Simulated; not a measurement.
# Ge_Si in Si3N4 (P6_3/m), charge −1, part 2 of 2

Wanted: the geometry of Ge_Si at charge −1 in Si3N4 (P6_3/m), and the states that it brings. We take a cell of 126 host atoms with 1 Si taken out and 1 Ge put in.

Plane-wave PAW DFT, PBEsol; relaxation and single points of a defect supercell at fixed charge in a uniform background.

So far: The starting structure; Geometry, PBEsol.

### 3. Levels and charges at this geometry

Level of this step: plane-wave PAW DFT, PBEsol; single point of a charged defect supercell on the structure relaxed with PBEsol; PAW set soft_1.

The relaxed structure is kept and the sampling changed to a 2×2×2 shifted mesh. This run also reports how far each state near the gap is spread, and the spin density at the nuclei.

The sampling is now a 2×2×2 shifted mesh.

File qm1_M1.point/input.yaml:

```yaml
crystal:
  checkpoint: "../qm1_M1.relax.run"
  host: checkpoint
total_charge: -1
basis:
  ecutwfc: 420
  xc_grid: 2
hamiltonian:
  xc: pbesol
  pseudopotentials: { kind: paw, paw: { folder: soft_1 }, xc_functional: pbe }
kpoints:
  mp_grid: { grid: [2, 2, 2], shift: [0.5, 0.5, 0.5] }
magnetization:
  spin_polarized: true
  initial_magnetization: 1
  spin_locking: { lock_magnetization: hard }
scf:
  occupations: { method: fermi_dirac, width: 0.01 }
  max_iter: 80
output:
  forces: true
  eigenvalues: true
  charged_corrections:
    epsilon: [4.29, 4.29, 4.37]
    static_epsilon: [8.29, 8.29, 8.25]
    defect_position: [0.352834, 0.473222, 0.583333]
  eigenstates: { localisation: true }
  populations: true
  efg: {}
  band_densities: [{ bands: [v1, v1] }, { bands: [c1, c1] }]
  write_density: true
  write_potential: true
  volumetric_format: npy
checkpoint:
  read: "../qm1_M1.relax.run"
  write: "../qm1_M1.point.run"
  compress: false
  write_wavefunctions: false
  write_every: 100000
```

On the command line:

```bash
$ dft run input.yaml --threads 8 --pin off --max-ram 22609MiB --backend cpu --events-out ev --progress --plain --runs-dir out
```

Numbers of over 12 decimals in the logs are rounded to 6 here.

The program printed:

```text
[...]
crystal.checkpoint: the structure is that of <dir>, a `relax` run, at its step 11: its result, under pbesol at a charge of -1 e; 126 atoms read, 0 with a starting moment; crystal.structure_sha256 for this input is
[...]
Crystal: 126 atoms, lattice volume = 1318.628 Å³
Basis set: ecut = 420 eV, 25805 PW (Γ), exchange–correlation on 180×180×120 points (8 copies of the dense FFT grid, shifted against one another)
Bands: 420, of which v1, the nominal top of the filled ones, is band 294 counted from 1 (293 counted from 0)
Symmetry: 1 space group operations
[...]
k-points: 4 of 8 (time reversal used)
[...]
Stability of the state it starts from, as read at its close in the collinear treatment: not read negative (Ritz values of 1 − χ₀K, real part plus size of imaginary part, from 1.0 to 1.4, by its mixing steps under no symmetry); [...]
Starting moments: Σ|m| = 1 μB on 126 of 126 sites; this step starts from the density that it was given
[...]
iter 1 solved again at ethr=2.27e-7 eV; its pass at ethr=3.10e-3 eV (dr2=1.33e-3 eV) is discarded
[...]
SCF iter   7: F=-64581.285548 eV  HF=-64581.285548 eV  |F-HF|=1.24e-9  |Δ(HF+E_count)|=   7.58e-9  Δρ=2.04e-7 (↑2.04e-7 ↓1.74e-7)  dr2=2.48e-9  dr2_m=6.01e-11  M=1.000 μB ∫|m|=1.101 μB  ethr=2.98e-12  ⟨swp⟩=7.6  Hψ=16614  notcnv=0
SCF 1 converged in 7 iterations: F = -64581.285548 eV  dr2 = 2.48e-9
[...]
SCF converged after 7 iterations
[...]
Magnetization: 1.0000 μB (294.0000 up, 293.0000 down)
Absolute magnetization: 1.0585 μB (∫|ρ↑−ρ↓|, with the PAW one-centre terms)
[...]
Per-site moments (μB) at R_I (Å): [(0.000609294, 0.712441), (0.00300042, 0.696962), (0.000585302, 0.711640), [... 123 left out ...]
Free energy (F): -64581.285548 eV
[...]
Internal energy: -64581.285548 eV  (E = F + TS)
E sigma→0 (E₀):  -64581.285548 eV
Fermi energy:    12.423025 (↑ 12.502725, ↓ 10.304374) eV
[...]
--- Forces (eV/Å), atoms counted from 1 ---
  atom   1  Si     0.00017777    -0.00100387     0.00263817
  atom   2  Si     0.00698971    -0.00858219    -0.00375631
  [... 41 atoms left out ...]
  atom  44  Ge    -0.01294139    -0.00224013     0.00588293
  [... 7 atoms left out ...]
  atom  52  Si    -0.00414644    -0.01112093    -0.01911450
  [... 3 atoms left out ...]
  atom  56  Si     0.00725887    -0.01353038    -0.03979779
  [... 5 atoms left out ...]
  atom  62  N      0.01606419     0.02086335    -0.02941120
  [... 4 atoms left out ...]
  atom  67  N     -0.00898271    -0.00852744    -0.00761173
  [... 3 atoms left out ...]
  atom  71  N      0.01998816    -0.00428435     0.00897675
  [... 11 atoms left out ...]
  atom  83  N      0.00313941    -0.00029197     0.00738036
  [... 2 atoms left out ...]
  atom  86  Si    -0.00523976     0.00408413     0.00444831
  [... 26 atoms left out ...]
  atom 113  N      0.00648151     0.00842067     0.00827897
  [... 13 atoms left out ...]
  max |Σ_I F_I| component: 1.06e-5 eV/Å
--- PAW observables at the nuclei: V_zz in 10²¹ V/m², potentials from the cell's mean, atoms counted from 1 ---
  [... 2 lines on atoms farther from the defect left out ...]
  atom   2  Si V_zz =    +1.332058   η = 0.6930   by run symmetry: allowed
            electrostatic potential = -1360.189983 V   contact ρ = 12820.640954 e/Å³   contact ρ_s (e/Å³): all electrons +0.148270, valence +0.153514
  [... 82 lines on atoms farther from the defect left out ...]
  atom  44  Ge V_zz =    +2.432149   η = 0.4711   by run symmetry: allowed
[...]
atom  52  Si V_zz =    -1.534288   η = 0.6059   by run symmetry: allowed
[...]
atom  56  Si V_zz =    -1.556255   η = 0.9194   by run symmetry: allowed
[...]
atom  62  N  V_zz =    -5.004016   η = 0.2169   by run symmetry: allowed
[...]
atom  67  N  V_zz =    -5.019462   η = 0.2653   by run symmetry: allowed
[...]
atom  71  N  V_zz =    -4.591052   η = 0.3110   by run symmetry: allowed
[...]
atom  83  N  V_zz =    -4.838921   η = 0.0456   by run symmetry: allowed
[...]
atom  86  Si V_zz =    +1.267608   η = 0.6471   by run symmetry: allowed
[...]
atom 113  N  V_zz =    -4.691179   η = 0.3134   by run symmetry: allowed
[...]
F Makov-Payne    = n/a  (the rows are of the electrons' constant alone; dft place-levels tells what screens the charge)
[...]
--- Band table (eV; the first three rows and the last of 8) ---
[...]
[... further k-points left out ...]
--- Löwdin populations: 126 sites ---
  site symbol       q [e]    m [muB]
     0     Si      2.6486     0.0019
     1     Si      2.6566     0.0121
  [... 41 atoms left out ...]
    43     Ge     13.0321     0.2553
  [... 7 atoms left out ...]
    51     Si      2.6550     0.0072
  [... 3 atoms left out ...]
    55     Si      2.6574     0.0136
  [... 5 atoms left out ...]
    61      N      5.8782     0.0470
  [... 4 atoms left out ...]
    66      N      5.8807     0.0596
  [... 3 atoms left out ...]
    70      N      5.8793     0.0816
  [... 11 atoms left out ...]
    82      N      5.9000     0.0002
  [... 2 atoms left out ...]
    85     Si      2.6565     0.0133
  [... 26 atoms left out ...]
   112      N      5.8748     0.0663
  [... 13 atoms left out ...]
  spilling = 0.013991 (of n_electrons = 587.000000)
--- Band densities, each state counted as filled ---
  window                                       electrons  max residual (eV)  cut levels
  bands: [v1, v1]                    1.000000 + 1.000000             3.2e-4           0
  bands: [c1, c1]                    1.000000 + 1.000000             2.6e-4           0
```

Elapsed: 5.9 min, on 8 threads of Arm Neoverse V2, shared host; peak memory 17 GiB.

Reading the cycles: dr2 is the Hartree energy of the density residual (eV), the measure of convergence; HF is the Harris–Foulkes estimate of the energy, which meets the free energy F at convergence.

Under PBEsol at a 2×2×2 shifted mesh the largest force component on this structure is 0.04 eV/Å.

States next to the filling edge at the first k-point, on the run's own zero (eigenstates.tsv). The participation number counts the atoms that a state is spread over, of 126; bands count from 0.

| spin | band | energy (eV) | occupation | participation | largest share on | share |
| --- | --- | --- | --- | --- | --- | --- |
| down | 287 | 7.658 | 1.00 | 46.9 | N23 | 0.05 |
| down | 288 | 7.718 | 1.00 | 55.5 | N71 | 0.05 |
| down | 289 | 7.793 | 1.00 | 36.2 | N64 | 0.07 |
| down | 290 | 7.862 | 1.00 | 39.2 | N66 | 0.07 |
| down | 291 | 7.920 | 1.00 | 54.6 | N62 | 0.07 |
| down | 292 | 7.993 | 1.00 | 19.0 | N62 | 0.16 |
| down | 293 | 12.537 | 0.00 | 22.7 | Ge44 | 0.16 |
| down | 294 | 12.708 | 0.00 | 97.2 | Si3 | 0.02 |
| down | 295 | 12.762 | 0.00 | 101.3 | Si100 | 0.02 |
| down | 296 | 12.869 | 0.00 | 91.3 | Ge44 | 0.04 |
| down | 297 | 12.980 | 0.00 | 85.3 | Si51 | 0.02 |
| up | 288 | 7.704 | 1.00 | 56.0 | N71 | 0.05 |
| up | 289 | 7.788 | 1.00 | 35.1 | N64 | 0.07 |
| up | 290 | 7.854 | 1.00 | 37.2 | N66 | 0.07 |
| up | 291 | 7.907 | 1.00 | 60.5 | N62 | 0.06 |
| up | 292 | 7.977 | 1.00 | 22.3 | N62 | 0.13 |
| up | 293 | 12.301 | 1.00 | 14.3 | Ge44 | 0.20 |
| up | 294 | 12.697 | 0.00 | 98.1 | Si3 | 0.02 |
| up | 295 | 12.738 | 0.00 | 103.8 | Si100 | 0.02 |
| up | 296 | 12.826 | 0.00 | 107.7 | Ge44 | 0.02 |
| up | 297 | 12.973 | 0.00 | 85.2 | Si51 | 0.02 |
| up | 298 | 13.011 | 0.00 | 90.3 | Si8 | 0.02 |

Under PBEsol at the first k-point of a 2×2×2 shifted mesh, the highest filled state is spin up, spread over 14 of 126 atoms, and the lowest empty one, 0.24 eV above it, is spin down, spread over 23 of 126 atoms.

Valence electrons by atom (Löwdin), nearest atoms first, with the excess over far atoms of the same element, which can also hold differences between inequivalent host sites (the log counts sites from 0):

| atom | distance from the centre (Å) | electrons | excess |
| --- | --- | --- | --- |
| Ge44 | 0.04 | 13.032 | - |
| N67 | 1.87 | 5.881 | -0.028 |
| N62 | 1.87 | 5.878 | -0.030 |
| N113 | 1.90 | 5.875 | -0.034 |
| N71 | 1.93 | 5.879 | -0.029 |
| Si86 | 2.92 | 2.656 | 0.007 |
| Si2 | 2.93 | 2.657 | 0.008 |
| Si56 | 3.04 | 2.657 | 0.008 |

The largest moments in the atoms' spheres: Ge44 0.11, N71 0.06, N113 0.05, N67 0.04, N62 0.04, N29 0.01 μB.

Isotropic hyperfine couplings from the contact spin densities (Fermi contact term with core polarisation, no dipolar part), the largest:

| atom | isotope | distance from the centre (Å) | contact spin density (e/Å³) | A (MHz) |
| --- | --- | --- | --- | --- |
| Ge44 | 73Ge | 0.04 | 35.9 | -830.9 |
| N71 | 14N | 1.93 | 1.45 | 69.6 |
| N67 | 14N | 1.87 | 1.44 | 69.0 |
| N113 | 14N | 1.90 | 1.23 | 58.8 |
| N62 | 14N | 1.87 | 0.900 | 43.1 |
| Si5 | 29Si | 5.13 | 0.180 | -23.7 |
| Si86 | 29Si | 2.92 | 0.158 | -20.8 |
| Si97 | 29Si | 5.51 | 0.149 | -19.6 |
| Si2 | 29Si | 2.93 | 0.148 | -19.5 |
| Si11 | 29Si | 5.52 | 0.145 | -19.1 |

Spin density in the ab plane at fractional z = 0.583, through the centre, with atoms of Si and Ge and N within 0.45 Å of it.

Values in units of 1e-2 e/Å³, 13 rows by 16 columns, each cell a mean:
```
 0.0  0.0  0.1  0.1  0.0  0.0  0.0  0.0  0.0  0.0  0.0  0.0  0.0  0.0  0.0  0.0
 0.1  0.0  0.0  0.0  0.0  0.0  0.0  0.0  0.0  0.0  0.0  0.0  0.0  0.0  0.0  0.0
 0.0  0.0  0.0  0.0  0.0  0.0  0.0  0.0  0.0  0.1  0.0  0.1  0.1  0.2  0.1  0.0
 0.0  0.0  0.0  0.0  0.0  0.0  0.0  0.0  0.1  0.1  0.0  0.1  0.1  0.1  0.0  0.0
 0.0  0.0  0.0  0.0  0.0  0.1  0.3  0.1  0.0  0.0  0.0  0.1  0.0  0.0  0.0  0.0
 0.0  0.1  0.2  0.0  0.1  2.6  4.5  1.0  0.0  0.0  0.0  0.0  0.0  0.0  0.0  0.0
 0.4  1.7  1.2  4.2  1.8 -1.4  3.2  1.6  0.1  0.0  0.0  0.0  0.0  0.0  0.0  0.0
 0.8  2.2  0.9  2.0  1.7  1.9  1.2  0.1  0.0  0.0  0.0  0.0  0.0  0.1  0.0  0.1
 0.1  0.2  0.0  0.0  1.0  5.4  0.7  0.0  0.0  0.0  0.0  0.0  0.0  0.0  0.1  0.0
 0.0  0.0  0.0  0.1  0.5  1.6  1.1  0.1  0.0  0.0  0.0  0.0  0.0  0.1  0.1  0.1
 0.0  0.0  0.0  0.1  0.4  0.5  0.2  0.0  0.0  0.0  0.0  0.0  0.0  0.0  0.0  0.0
 0.0  0.0  0.0  0.7  0.2  0.0  0.0  0.0  0.0  0.0  0.0  0.0  0.0  0.0  0.0  0.0
 0.0  0.0  0.1  0.1  0.0  0.0  0.0  0.0  0.0  0.0  0.0  0.0  0.0  0.0  0.0  0.0
```
Columns run along a (13.2 Å), rows up along b (13.2 Å). Atoms in or near the plane, at fractional coordinates: Si at (0.02, 0.81), Ge at (0.36, 0.48), Si at (0.69, 0.14), Si at (0.19, 0.21), Si at (0.53, 0.88), Si at (0.86, 0.55), Si at (0.12, 0.65), Si at (0.45, 0.31), Si at (0.79, 0.98), N at (0.00, 0.67), N at (0.33, 0.32), N at (0.67, 0.00), N at (0.20, 0.45), N at (0.55, 0.12) and more.

Valence density in the ab plane at fractional z = 0.583, through the centre, with atoms of Si and Ge and N within 0.45 Å of it. It is the smooth field of the valence electrons, not physical close to the nuclei.

Ten steps, logarithmic in the rise over the least value, from '0' (0 e/Å³) to '9' (30 e/Å³), each cell a mean:
```
0000000000000000000001345432101100000
0000000000000000001112332211111000000
0011100000111000011011110001110001111
1111100013321000111122110000000133322
0011001245531000012344310000002355432
1211012455310000013555310000012454321
4431112332100000023443100000012221113
5532111110000000012221000000000000134
4321011000000000000000000000000001245
2111110000000000000000000000001112232
0001100001001121100000111000011001110
0000001233224773100012332100111122210
0000124554248973100245532000011344320
0000134543236531002355420000012455310
0000123211123321112332100000013443200
0000000001245542111110000000012221000
0000000012355432001100000000000000000
0000001112333211111000000000000000000
0000111011110001100001100011100000011
1000111122100000001133321111100012332
1000112343210000012455421011000135542
0000124554200000123554211221101345431
0000124542100000012321123432112333200
0000122211000000000000235543111111000
```
Columns run along a (13.2 Å), rows up along b (13.2 Å). Atoms in or near the plane, at fractional coordinates: Si at (0.02, 0.81), Ge at (0.36, 0.48), Si at (0.69, 0.14), Si at (0.19, 0.21), Si at (0.53, 0.88), Si at (0.86, 0.55), Si at (0.12, 0.65), Si at (0.45, 0.31), Si at (0.79, 0.98), N at (0.00, 0.67), N at (0.33, 0.32), N at (0.67, 0.00), N at (0.20, 0.45), N at (0.55, 0.12) and more.

Electrostatic potential energy in the ab plane at fractional z = 0.583, through the centre, with atoms of Si and Ge and N within 0.45 Å of it. With pseudopotentials it is smooth inside the atoms' cores, unlike the true potential.

Ten even steps from '0' (-38 eV) to '9' (13 eV), each cell a mean:
```
9999999999999999999887621362462589999
9999999999999999986433677863236899999
8767899999998999863542689987789999999
3224899997678999732336899999999975686
5525899730169999865544799999988500252
3368998401599999996101699999987213652
4578765668999999995226999999999889876
0154332689999999998889999999999999861
2543633799999999999999999999999887730
8742358999999999999999999999997432577
9877899999998766789999998899873452589
9999999867875554689997678999852335899
9999984103755555899840059999875543699
9999961037644568998510489999997200599
9999987899876678866668999999996225899
9999999999841146332489999999999888999
9999999888500352552689999999999999999
9999986334657752346899999999999999999
8999843533899887789999999877789999999
9998623337999999999876785322689998668
9998755446899999987300543633799951038
9999984003899999985114632347899720279
9999972137999999998789875458865567999
9999997789999999999999850026332379999
```
Columns run along a (13.2 Å; values clipped at the 3rd and 97th percentile), rows up along b (13.2 Å). Atoms in or near the plane, at fractional coordinates: Si at (0.02, 0.81), Ge at (0.36, 0.48), Si at (0.69, 0.14), Si at (0.19, 0.21), Si at (0.53, 0.88), Si at (0.86, 0.55), Si at (0.12, 0.65), Si at (0.45, 0.31), Si at (0.79, 0.98), N at (0.00, 0.67), N at (0.33, 0.32), N at (0.67, 0.00), N at (0.20, 0.45), N at (0.55, 0.12) and more.

From the caveats of place-levels on the PBEsol run of this state at a 2×2×2 shifted mesh, each cut to its opening words:

- charge −1 (1 μB): it parts from the run at its places by a charge that spreads by about 1.7 Å along one vector (1.5 Å or more is wide), by its potential at epsilon [4.29, 4.29, [...]
- charge −1 (1 μB): a band-filling correction moves a carrier to the host's band edge, which changes its energy by -0.114 eV
- charge −1 (1 μB): its displacements don't fall off away from the defect: farther atoms stand 0.016 Å off the host's places

### 4. Outcome

```
charge                                                                 : −1
total moment                                                           : 1.00 μB, locked in the input
energy gained in the first finished relaxation of this state as set up : 5.01 eV, from the randomly displaced start
largest displacement from the ideal sites                              : 0.20 Å
neighbours of Ge44                                                     : N 1.89, N 1.89, N 1.90, N 1.90, Si 2.92, Si 2.93 Å
move of Ge44 off its site                                              : 0.04 Å
highest filled state at the first k-point                              : spin up, spread over 14 of 126 atoms
lowest empty state at the first k-point                                : 0.24 eV above it, spin down, spread over 23 of 126 atoms
```

At charge −1 the cell relaxes by 5.01 eV from its start (a figure that depends in part on that start) in its first finished relaxation; after the last one (PBEsol) atoms stand up to 0.20 Å from the ideal sites; at the first k-point the highest filled state is spread over 14 of 126 atoms and the lowest empty one lies 0.24 eV above it. place-levels (PBEsol) holds charge −1 at 1 μB, and puts (0/−1) at 4.42 eV (with band filling) above the valence top, with a gap of 4.19 eV. The energy fell by 5.012 eV from the randomly displaced start; against the sites as typed, N71 ends farthest off, by 0.20 Å, once the mean shift is taken out. Against a neutral run at the same places, place-levels reads the difference in charge as wide (1.72 Å where it is widest against the cell, wide from 1.51 Å); the carrier so read can be that of either run. Under PBEsol at a 2×2×2 shifted mesh, the place-levels run that reads this state adds a band-filling term of -0.11 eV, which it does where it finds carriers beyond a band edge of the host. What this leaves open: the images are only 8.7 Å apart; PBEsol makes the gap too small and tends to spread out bound carriers.

[Logs are printed without paths, hosts, clocks, repeated set-up lines and the standing remarks that a program may print on its own settings, such as how far it seeks lower states.]

[Hosts, paths, dates, database ids (printed as entryN), source tags and the programs' standing remarks are cut or masked in the printed files.]

[A defect's name tells the site on which it was built; relaxed atoms can leave that site.]

[For some hosts the program warned that the k-mesh of the response run may be too coarse for force constants and the static dielectric constant; such warnings are not shown here.]
